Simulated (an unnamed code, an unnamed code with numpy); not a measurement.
# BaAlSiH: photoexcited carriers and the lattice, part 2 of 2

Wanted: the softening of BaAlSiH under strong photoexcitation. The cell was relaxed beforehand at this level; its volume lies 7.6 % under that of the starting entry.

unnamed code; DFT LDA, scalar-relativistic, plane waves, PAW.

So far. Step 3 (Ground state, excited electrons 0 e/cell): At this level the gap is 0.63 eV on the k-mesh of the self-consistent run, which can miss the band edges. The relaxed cell has a = 4.267, c = 5.016 Å (conventional setting).

## 4. Phonons, excited electrons 0 e/cell

The force constants come from forces on displaced atoms.

Input file input.yaml:

```yaml
crystal:
  lattice:
    - [4.2673326086, 0.0, 0.0]
    - [-2.1336663043, 3.6956184454, 0.0]
    - [0.0, 0.0, 5.0158352335]
  atoms:
    - { symbol: Ba, position: [0.0, 0.0, 0.0052696056] }
    - { symbol: Al, position: [0.6666666667, 0.3333333333, 0.4698300599] }
    - { symbol: Si, position: [0.3333333333, 0.6666666667, 0.5444254655] }
    - { symbol: H, position: [0.6666666667, 0.3333333333, 0.123375869] }
kpoints:
  mp_grid: { grid: [9, 9, 8] }
hamiltonian:
  xc: lda
scf:
  occupations: { method: fermi_dirac, width: 0.1 }
  n_extra_bands: 10
output:
  eigenvalues: true
phonons:
  method: fd
  supercell: [1, 1, 1]
```

Run with:

```console
> dft run input.yaml --threads 4 --pin off --max-ram 8192MiB --backend cpu --events-out ev --progress --plain --runs-dir out
```

Numbers of over 12 decimals in the logs are rounded to 6 here.

Output:

```text
[...]
Crystal: 4 atoms, lattice volume = 79.102 Å³
Basis set: ecut = 420 eV, 1511 PW (Γ)
Bands: 19, of which v1, the nominal top of the filled ones, is band 9 counted from 1 (8 counted from 0)
Symmetry: 6 space group operations
k-points: 81 of 648 (time reversal used)
[...]
SCF iter   1: F=—  HF=-6918.779754 eV  |F-HF|=—  |Δ(HF+E_count)|=         —  Δρ=6.24e-3  dr2=2.47e-2  ethr=1.77e-3  ⟨swp⟩=8.8  Hψ=11809  notcnv=0  defer=67
[...]
SCF iter   8: F=-6918.770530 eV  HF=-6918.770530 eV  |F-HF|=3.37e-11  |Δ(HF+E_count)|=  1.36e-10  Δρ=1.76e-7  dr2=5.21e-11  ethr=1.00e-12  ⟨swp⟩=10.1  Hψ=9356  notcnv=0
SCF 1 converged in 8 iterations: F = -6918.770530 eV  dr2 = 5.21e-11
[...]
Symmetry: 2 space group operations
k-points: 185 of 648 (time reversal used)
[...]
SCF iter   6: F=-6918.770512 eV  HF=-6918.770512 eV  |F-HF|=4.55e-12  |Δ(HF+E_count)|=  1.82e-12  Δρ=2.97e-8  dr2=9.82e-13  ethr=1.00e-12  ⟨swp⟩=5.4  Hψ=11016  notcnv=0
SCF 2 converged in 6 iterations: F = -6918.770512 eV  dr2 = 9.82e-13
[...]
SCF iter   3: F=-6918.770519 eV  HF=-6918.770519 eV  |F-HF|=0.00e0  |Δ(HF+E_count)|=  6.37e-12  Δρ=5.63e-8  dr2=2.32e-12  ethr=1.00e-12  ⟨swp⟩=4.9  Hψ=12715  notcnv=0
SCF 3 converged in 3 iterations: F = -6918.770519 eV  dr2 = 2.32e-12
[...]
SCF iter   6: F=-6918.770508 eV  HF=-6918.770508 eV  |F-HF|=0.00e0  |Δ(HF+E_count)|=  9.09e-13  Δρ=3.45e-8  dr2=1.50e-12  ethr=1.00e-12  ⟨swp⟩=5.8  Hψ=11513  notcnv=0
SCF 4 converged in 6 iterations: F = -6918.770508 eV  dr2 = 1.50e-12
[...]
SCF iter   3: F=-6918.770508 eV  HF=-6918.770508 eV  |F-HF|=0.00e0  |Δ(HF+E_count)|=  2.73e-12  Δρ=5.57e-8  dr2=2.86e-12  ethr=1.00e-12  ⟨swp⟩=4.7  Hψ=12439  notcnv=0
SCF 5 converged in 3 iterations: F = -6918.770508 eV  dr2 = 2.86e-12
[...]
SCF iter   6: F=-6918.770519 eV  HF=-6918.770519 eV  |F-HF|=4.55e-12  |Δ(HF+E_count)|=  2.73e-12  Δρ=2.02e-8  dr2=3.36e-13  ethr=1.00e-12  ⟨swp⟩=5.2  Hψ=10992  notcnv=0
SCF 6 converged in 6 iterations: F = -6918.770519 eV  dr2 = 3.36e-13
[...]
SCF iter   3: F=-6918.770517 eV  HF=-6918.770517 eV  |F-HF|=5.46e-12  |Δ(HF+E_count)|=  1.46e-11  Δρ=7.18e-8  dr2=2.23e-12  ethr=1.00e-12  ⟨swp⟩=5.0  Hψ=12628  notcnv=0
SCF 7 converged in 3 iterations: F = -6918.770517 eV  dr2 = 2.23e-12
[...]
SCF iter   6: F=-6918.770506 eV  HF=-6918.770506 eV  |F-HF|=2.73e-12  |Δ(HF+E_count)|=  1.82e-12  Δρ=2.19e-8  dr2=5.37e-13  ethr=1.00e-12  ⟨swp⟩=5.0  Hψ=10941  notcnv=0
SCF 8 converged in 6 iterations: F = -6918.770506 eV  dr2 = 5.37e-13
[...]
SCF iter   3: F=-6918.770501 eV  HF=-6918.770501 eV  |F-HF|=1.82e-12  |Δ(HF+E_count)|=  9.09e-13  Δρ=5.42e-8  dr2=2.37e-12  ethr=1.00e-12  ⟨swp⟩=5.4  Hψ=11022  notcnv=0
SCF 9 converged in 3 iterations: F = -6918.770501 eV  dr2 = 2.37e-12
SCF converged after 8 iterations
Free energy (F): -6918.770530 eV
[...]
Internal energy: -6918.768920 eV  (E = F + TS)
E sigma→0 (E₀):  -6918.769725 eV
Entropy (-TS):   -0.001610 eV (-0.403 meV/atom)
Fermi energy:    7.670720 eV
[...]
--- Forces (eV/Å), atoms counted from 1 ---
  atom   1  Ba     0.00000000    -0.00000000    -0.00230233
  atom   2  Al     0.00000000     0.00000000     0.00163894
  atom   3  Si    -0.00000000    -0.00000000     0.00005568
  atom   4  H      0.00000000    -0.00000000     0.00060236
  max |Σ_I F_I| component: 5.35e-6 eV/Å
--- Band table (eV; the first three rows and the last of 81) ---
  k-point 0: bands = [... 5 lower, 3.3750, 6.6870, 6.7412, 6.7412, 8.6592, 10.4378, 10.4378, 11.6980, ... 6 higher]
  k-point 1: bands = [... 5 lower, 3.2200, 6.7725, 6.7878, 6.7878, 8.7474, 10.0567, 10.0567, 11.3237, ... 6 higher]
  k-point 2: bands = [... 5 lower, 2.8285, 6.9117, 6.9117, 6.9994, 8.9955, 9.5258, 9.5258, 10.6397, ... 6 higher]
  k-point 80: bands = [... 5 lower, 1.4971, 4.4118, 5.1643, 6.9636, 10.5327, 11.5427, 11.9116, 12.2965, ... 6 higher]
--- Phonons: 8 displaced members + reference (amplitude 0.0025 Å, Σ member SCF iterations 36) ---
  symmetry images taken by strict's conditions (phonons.symmetry_images: auto; settled by no image being taken that strict refuses); asymmetry of the core-correction force 1.7e-7 eV/Å at the most on a site, 1.9e-7 eV/Å summed over every site of the supercell
  ASR residual: 4.162e-4 → 0.000e0 eV/Å²; symmetrization residual: 1.453e-4 eV/Å²
  largest component of a force at the reference: 2.3e-3 eV/Å
  ASR residual per site (eV/Å²): 2.23e-4 4.05e-4 4.16e-4 1.15e-5
  Γ frequencies (cm⁻¹): 0.00 0.00 0.00 149.33 149.33 159.30 223.65 397.82 397.82 883.72 883.72 1245.62
  density of states and harmonic sums: on the 17×17×12 q-mesh, interpolated from the force constants of a 1×1×1 supercell (no non-analytic term)
  largest difference from the sums on the solved wave vectors: F 5.16e-1 eV, S 7.74e-4 and C_V 2.58e-4 eV/K
  zero-point energy: 0.296206 eV/cell   skipped modes (ω ≤ 0): 3   left out of the sums: 7.21e-5 of the cell's modes: C_V's classical limit lies that fraction below 3 k_B per atom; for a crystal, a wire or a layer, F and S can be off by more, and a phonons.interpolated_qmesh denser along its periods is the remedy for the sampling
```

The job ended after 33 s (4 threads of Arm Neoverse V2, shared host; peak memory 0.66 GiB; 2.1 min of CPU time).

Numbers from this step:

```
point group : 3m
```

## 5. Self-consistent run, excited carriers

Changes to input.yaml since step 4:

```diff
@@ -15,8 +15,8 @@
 scf:
-  occupations: { method: fermi_dirac, width: 0.1 }
+  occupations: { method: fermi_dirac, width: 0.1, conduction_electrons: 0.04 }
   n_extra_bands: 10
 output:
+  forces: true
+  stress: true
   eigenvalues: true
-phonons:
-  method: fd
-  supercell: [1, 1, 1]
+  populations: true
```

Output:

```text
[...]
Crystal: 4 atoms, lattice volume = 79.102 Å³
Basis set: ecut = 420 eV, 1511 PW (Γ)
Bands: 20, of which v1, the nominal top of the filled ones, is band 9 counted from 1 (8 counted from 0)
Symmetry: 6 space group operations
[...]
k-points: 81 of 648 (time reversal used)
[...]
k-point 2: bands = [... 5 lower, 2.8183, 6.9108, 6.9108, 6.9928, 8.9942, 9.5289, 9.5289, 10.6367, ... 7 higher]
  k-point 80: bands = [... 5 lower, 1.4966, 4.4075, 5.1680, 6.9542, 10.5327, 11.5422, 11.9124, 12.2974, ... 7 higher]
--- Löwdin populations: 4 sites ---
  site symbol       q [e]
     0     Ba      8.2233
     1     Al      3.1919
     2     Si      4.8769
     3      H      1.3409
  spilling = 0.020388 (of n_electrons = 18.000000)
[key lines of the parts left out:]
SCF converged after 7 iterations
Free energy (F): -6918.749319 eV
Fermi energy:    7.676460 (holes 7.294710, electrons 8.058210) eV
P = ⅓ Tr σ = 0.0372 GPa (0.372 kbar)
```

It took 3.9 s on 4 threads; peak memory 0.46 GiB.

## 6. Phonons, excited electrons 0.04 e/cell

Changes to input.yaml since step 5:

```diff
@@ -18,5 +18,5 @@
 output:
-  forces: true
-  stress: true
   eigenvalues: true
-  populations: true
+phonons:
+  method: fd
+  supercell: [1, 1, 1]
```

Output:

```text
[...]
Crystal: 4 atoms, lattice volume = 79.102 Å³
Basis set: ecut = 420 eV, 1511 PW (Γ)
Bands: 20, of which v1, the nominal top of the filled ones, is band 9 counted from 1 (8 counted from 0)
Symmetry: 6 space group operations
k-points: 81 of 648 (time reversal used)
[...]
k-point 2: bands = [... 5 lower, 2.8182, 6.9108, 6.9108, 6.9928, 8.9942, 9.5288, 9.5288, 10.6367, ... 7 higher]
  k-point 80: bands = [... 5 lower, 1.4966, 4.4075, 5.1679, 6.9542, 10.5326, 11.5421, 11.9124, 12.2973, ... 7 higher]
[...]
ASR residual: 4.110e-4 → 0.000e0 eV/Å²; symmetrization residual: 1.509e-4 eV/Å²
  largest component of a force at the reference: 6.5e-2 eV/Å
  ASR residual per site (eV/Å²): 2.49e-4 4.11e-4 3.85e-4 4.74e-5
[...]
[key lines of the parts left out:]
SCF converged after 10 iterations
Free energy (F): -6918.749319 eV
Fermi energy:    7.676438 (holes 7.294700, electrons 8.058176) eV
```

Elapsed: 33 s, on 4 threads; peak memory 0.65 GiB; 2.2 min of CPU time.

## 7. Self-consistent run, excited carriers

input.yaml, the sections that differ from step 6:

```yaml
scf:
  occupations: { method: fermi_dirac, width: 0.1, conduction_electrons: 0.16 }
  n_extra_bands: 10
output:
  forces: true
  stress: true
  eigenvalues: true
  populations: true
# crystal, kpoints, hamiltonian: as in step 6
# phonons: removed
```

Output:

```text
[...]
Crystal: 4 atoms, lattice volume = 79.102 Å³
Basis set: ecut = 420 eV, 1511 PW (Γ)
Bands: 20, of which v1, the nominal top of the filled ones, is band 9 counted from 1 (8 counted from 0)
Symmetry: 6 space group operations
[...]
k-points: 81 of 648 (time reversal used)
[...]
k-point 2: bands = [... 5 lower, 2.7979, 6.9016, 6.9016, 6.9731, 8.9871, 9.5347, 9.5347, 10.6321, ... 7 higher]
  k-point 80: bands = [... 5 lower, 1.4956, 4.4022, 5.1710, 6.9240, 10.5320, 11.5407, 11.9127, 12.2983, ... 7 higher]
--- Löwdin populations: 4 sites ---
  site symbol       q [e]
     0     Ba      8.2205
     1     Al      3.2167
     2     Si      4.8406
     3      H      1.3311
  spilling = 0.021722 (of n_electrons = 18.000000)
[key lines of the parts left out:]
SCF converged after 7 iterations
Free energy (F): -6918.625368 eV
Fermi energy:    7.707583 (holes 7.092652, electrons 8.322514) eV
P = ⅓ Tr σ = 0.1374 GPa (1.374 kbar)
```

Elapsed: 3.9 s, on 4 threads; peak memory 0.46 GiB; 15 s of CPU time.

Forces of up to 0.21 eV/Å remain, so this geometry is not at rest at this level.

## 8. Phonons, excited electrons 0.16 e/cell

Changes to input.yaml since step 7:

```diff
@@ -18,5 +18,5 @@
 output:
-  forces: true
-  stress: true
   eigenvalues: true
-  populations: true
+phonons:
+  method: fd
+  supercell: [1, 1, 1]
```

Output:

```text
[...]
Crystal: 4 atoms, lattice volume = 79.102 Å³
Basis set: ecut = 420 eV, 1511 PW (Γ)
Bands: 20, of which v1, the nominal top of the filled ones, is band 9 counted from 1 (8 counted from 0)
Symmetry: 6 space group operations
k-points: 81 of 648 (time reversal used)
[...]
k-point 2: bands = [... 5 lower, 2.7979, 6.9016, 6.9016, 6.9731, 8.9871, 9.5347, 9.5347, 10.6321, ... 7 higher]
  k-point 80: bands = [... 5 lower, 1.4956, 4.4022, 5.1710, 6.9240, 10.5320, 11.5407, 11.9127, 12.2983, ... 7 higher]
[...]
ASR residual: 3.931e-4 → 0.000e0 eV/Å²; symmetrization residual: 1.267e-4 eV/Å²
  largest component of a force at the reference: 2.1e-1 eV/Å
  ASR residual per site (eV/Å²): 1.93e-4 3.65e-4 3.93e-4 4.71e-5
[...]
[key lines of the parts left out:]
SCF converged after 10 iterations
Free energy (F): -6918.625368 eV
Fermi energy:    7.707586 (holes 7.092660, electrons 8.322511) eV
```

Run time: 34 s. Hardware: 4 threads; peak memory 0.65 GiB.

## 9. Self-consistent run, excited carriers

input.yaml, the sections that differ from step 8:

```yaml
scf:
  occupations: { method: fermi_dirac, width: 0.1, conduction_electrons: 0.4 }
  n_extra_bands: 10
output:
  forces: true
  stress: true
  eigenvalues: true
  populations: true
# crystal, kpoints, hamiltonian: as in step 8
# phonons: removed
```

Output:

```text
[...]
Crystal: 4 atoms, lattice volume = 79.102 Å³
Basis set: ecut = 420 eV, 1511 PW (Γ)
Bands: 20, of which v1, the nominal top of the filled ones, is band 9 counted from 1 (8 counted from 0)
Symmetry: 6 space group operations
[...]
k-points: 81 of 648 (time reversal used)
[...]
k-point 2: bands = [... 5 lower, 2.7723, 6.8742, 6.8742, 6.9320, 8.9681, 9.5420, 9.5420, 10.6298, ... 7 higher]
  k-point 80: bands = [... 5 lower, 1.4953, 4.4034, 5.1668, 6.8579, 10.5296, 11.5394, 11.9112, 12.2971, ... 7 higher]
--- Löwdin populations: 4 sites ---
  site symbol       q [e]
     0     Ba      8.2157
     1     Al      3.2624
     2     Si      4.7571
     3      H      1.3185
  spilling = 0.024799 (of n_electrons = 18.000000)
[key lines of the parts left out:]
SCF converged after 7 iterations
Free energy (F): -6918.269765 eV
Fermi energy:    7.752515 (holes 6.903578, electrons 8.601453) eV
P = ⅓ Tr σ = 0.3265 GPa (3.265 kbar)
```

Run time: 3.9 s. Hardware: 4 threads; peak memory 0.46 GiB.

## 10. Phonons, excited electrons 0.4 e/cell

Changes to input.yaml since step 9:

```diff
@@ -18,5 +18,5 @@
 output:
-  forces: true
-  stress: true
   eigenvalues: true
-  populations: true
+phonons:
+  method: fd
+  supercell: [1, 1, 1]
```

Output:

```text
[...]
Crystal: 4 atoms, lattice volume = 79.102 Å³
Basis set: ecut = 420 eV, 1511 PW (Γ)
Bands: 20, of which v1, the nominal top of the filled ones, is band 9 counted from 1 (8 counted from 0)
Symmetry: 6 space group operations
k-points: 81 of 648 (time reversal used)
[...]
k-point 2: bands = [... 5 lower, 2.7723, 6.8743, 6.8743, 6.9320, 8.9682, 9.5420, 9.5420, 10.6297, ... 7 higher]
  k-point 80: bands = [... 5 lower, 1.4953, 4.4034, 5.1669, 6.8579, 10.5296, 11.5394, 11.9113, 12.2971, ... 7 higher]
[...]
ASR residual: 3.825e-4 → 0.000e0 eV/Å²; symmetrization residual: 9.458e-5 eV/Å²
  largest component of a force at the reference: 4.1e-1 eV/Å
  ASR residual per site (eV/Å²): 1.08e-4 3.47e-4 3.82e-4 2.57e-5
[...]
[key lines of the parts left out:]
SCF converged after 10 iterations
Free energy (F): -6918.269765 eV
Fermi energy:    7.752536 (holes 6.903593, electrons 8.601480) eV
```

The job ended after 35 s (4 threads; peak memory 0.65 GiB).

## 11. The series

This step: DFT LDA, scalar-relativistic, plane waves, PAW (unnamed code with numpy post-processing).

At the cell of the ground state; adiabatic phonons, no LO-TO term. Series, by row:

| x electrons a cell held in the conduction bands (e/cell) | carriers (cm^-3) | pressure change (GPa) | gap between the band sets (eV) | Fermi level - valence top (eV) | largest force component (eV/Å) | highest Γ mode (cm⁻¹) | lowest optical Γ mode (cm⁻¹) | lowest mode off Γ (cm⁻¹) |
| --- | --- | --- | --- | --- | --- | --- | --- | --- |
| 0 | 0 | 0.001 | 0.6332 | - | 0.0023 | 1246 | 149.3 | - |
| 0.04 | 5.06e20 | 0.042 | 0.6462 | - | 0.0646 | 1242 | 147.5 | - |
| 0.16 | 2.02e21 | 0.142 | 0.6782 | - | 0.2131 | 1222 | 143.9 | - |
| 0.4 | 5.06e21 | 0.331 | 0.7321 | - | 0.4075 | 1204 | 138.6 | - |

Frequency against x electrons a cell held in the conduction bands:

| x electrons a cell held in the conduction bands (e/cell) | highest Γ mode (cm⁻¹) | lowest optical Γ mode (cm⁻¹) |
| --- | --- | --- |
| 0.000 | 1246 | 149 |
| 0.040 | 1242 | 148 |
| 0.160 | 1222 | 144 |
| 0.400 | 1204 | 139 |

## 12. Results

* x electrons a cell held in the conduction bands (e/cell), first and last: 0 and 0.4
* carriers (cm^-3), first and last: 0 and 5.06e21
* pressure change (GPa), first and last: 0.001 and 0.331
* gap between the band sets (eV), first and last: 0.6332 and 0.7321
* largest force component (eV/Å), first and last: 0.0023 and 0.4075
* highest Γ mode (cm⁻¹), first and last: 1246 and 1204
* lowest optical Γ mode (cm⁻¹), first and last: 149.3 and 138.6

In words: With 0.4 excited electrons a cell the highest zone-centre frequency falls by 3.3 %. The highest zone-centre frequency goes from 1246 to 1204 cm⁻¹ at the last point. At the last point the carriers raise the mean pressure on the clamped cell by 0.3 GPa. Frequencies are ranked by size, not followed by pattern, so where modes cross a single mode can soften far more than these figures show. In the members of the series only the zone centre was solved for the phonons. The ions stay at their ground-state places. The gap column is the Kohn–Sham value and leaves out the change in screened exchange among the carriers. Electrons and holes keep separate Fermi levels, as after a light pulse and before recombination. Spin–orbit coupling is left out, which can shift and split bands of the heavier elements.

[Launcher and loader lines and one remark on files are left out of these logs.]

[Logs are printed without paths, hosts, clocks, repeated set-up lines and the standing remarks that a program may print on its own settings, such as how far it seeks lower states.]

[Hosts, paths, dates, database ids (printed as entryN), source tags and the programs' standing remarks are cut or masked in the printed files.]
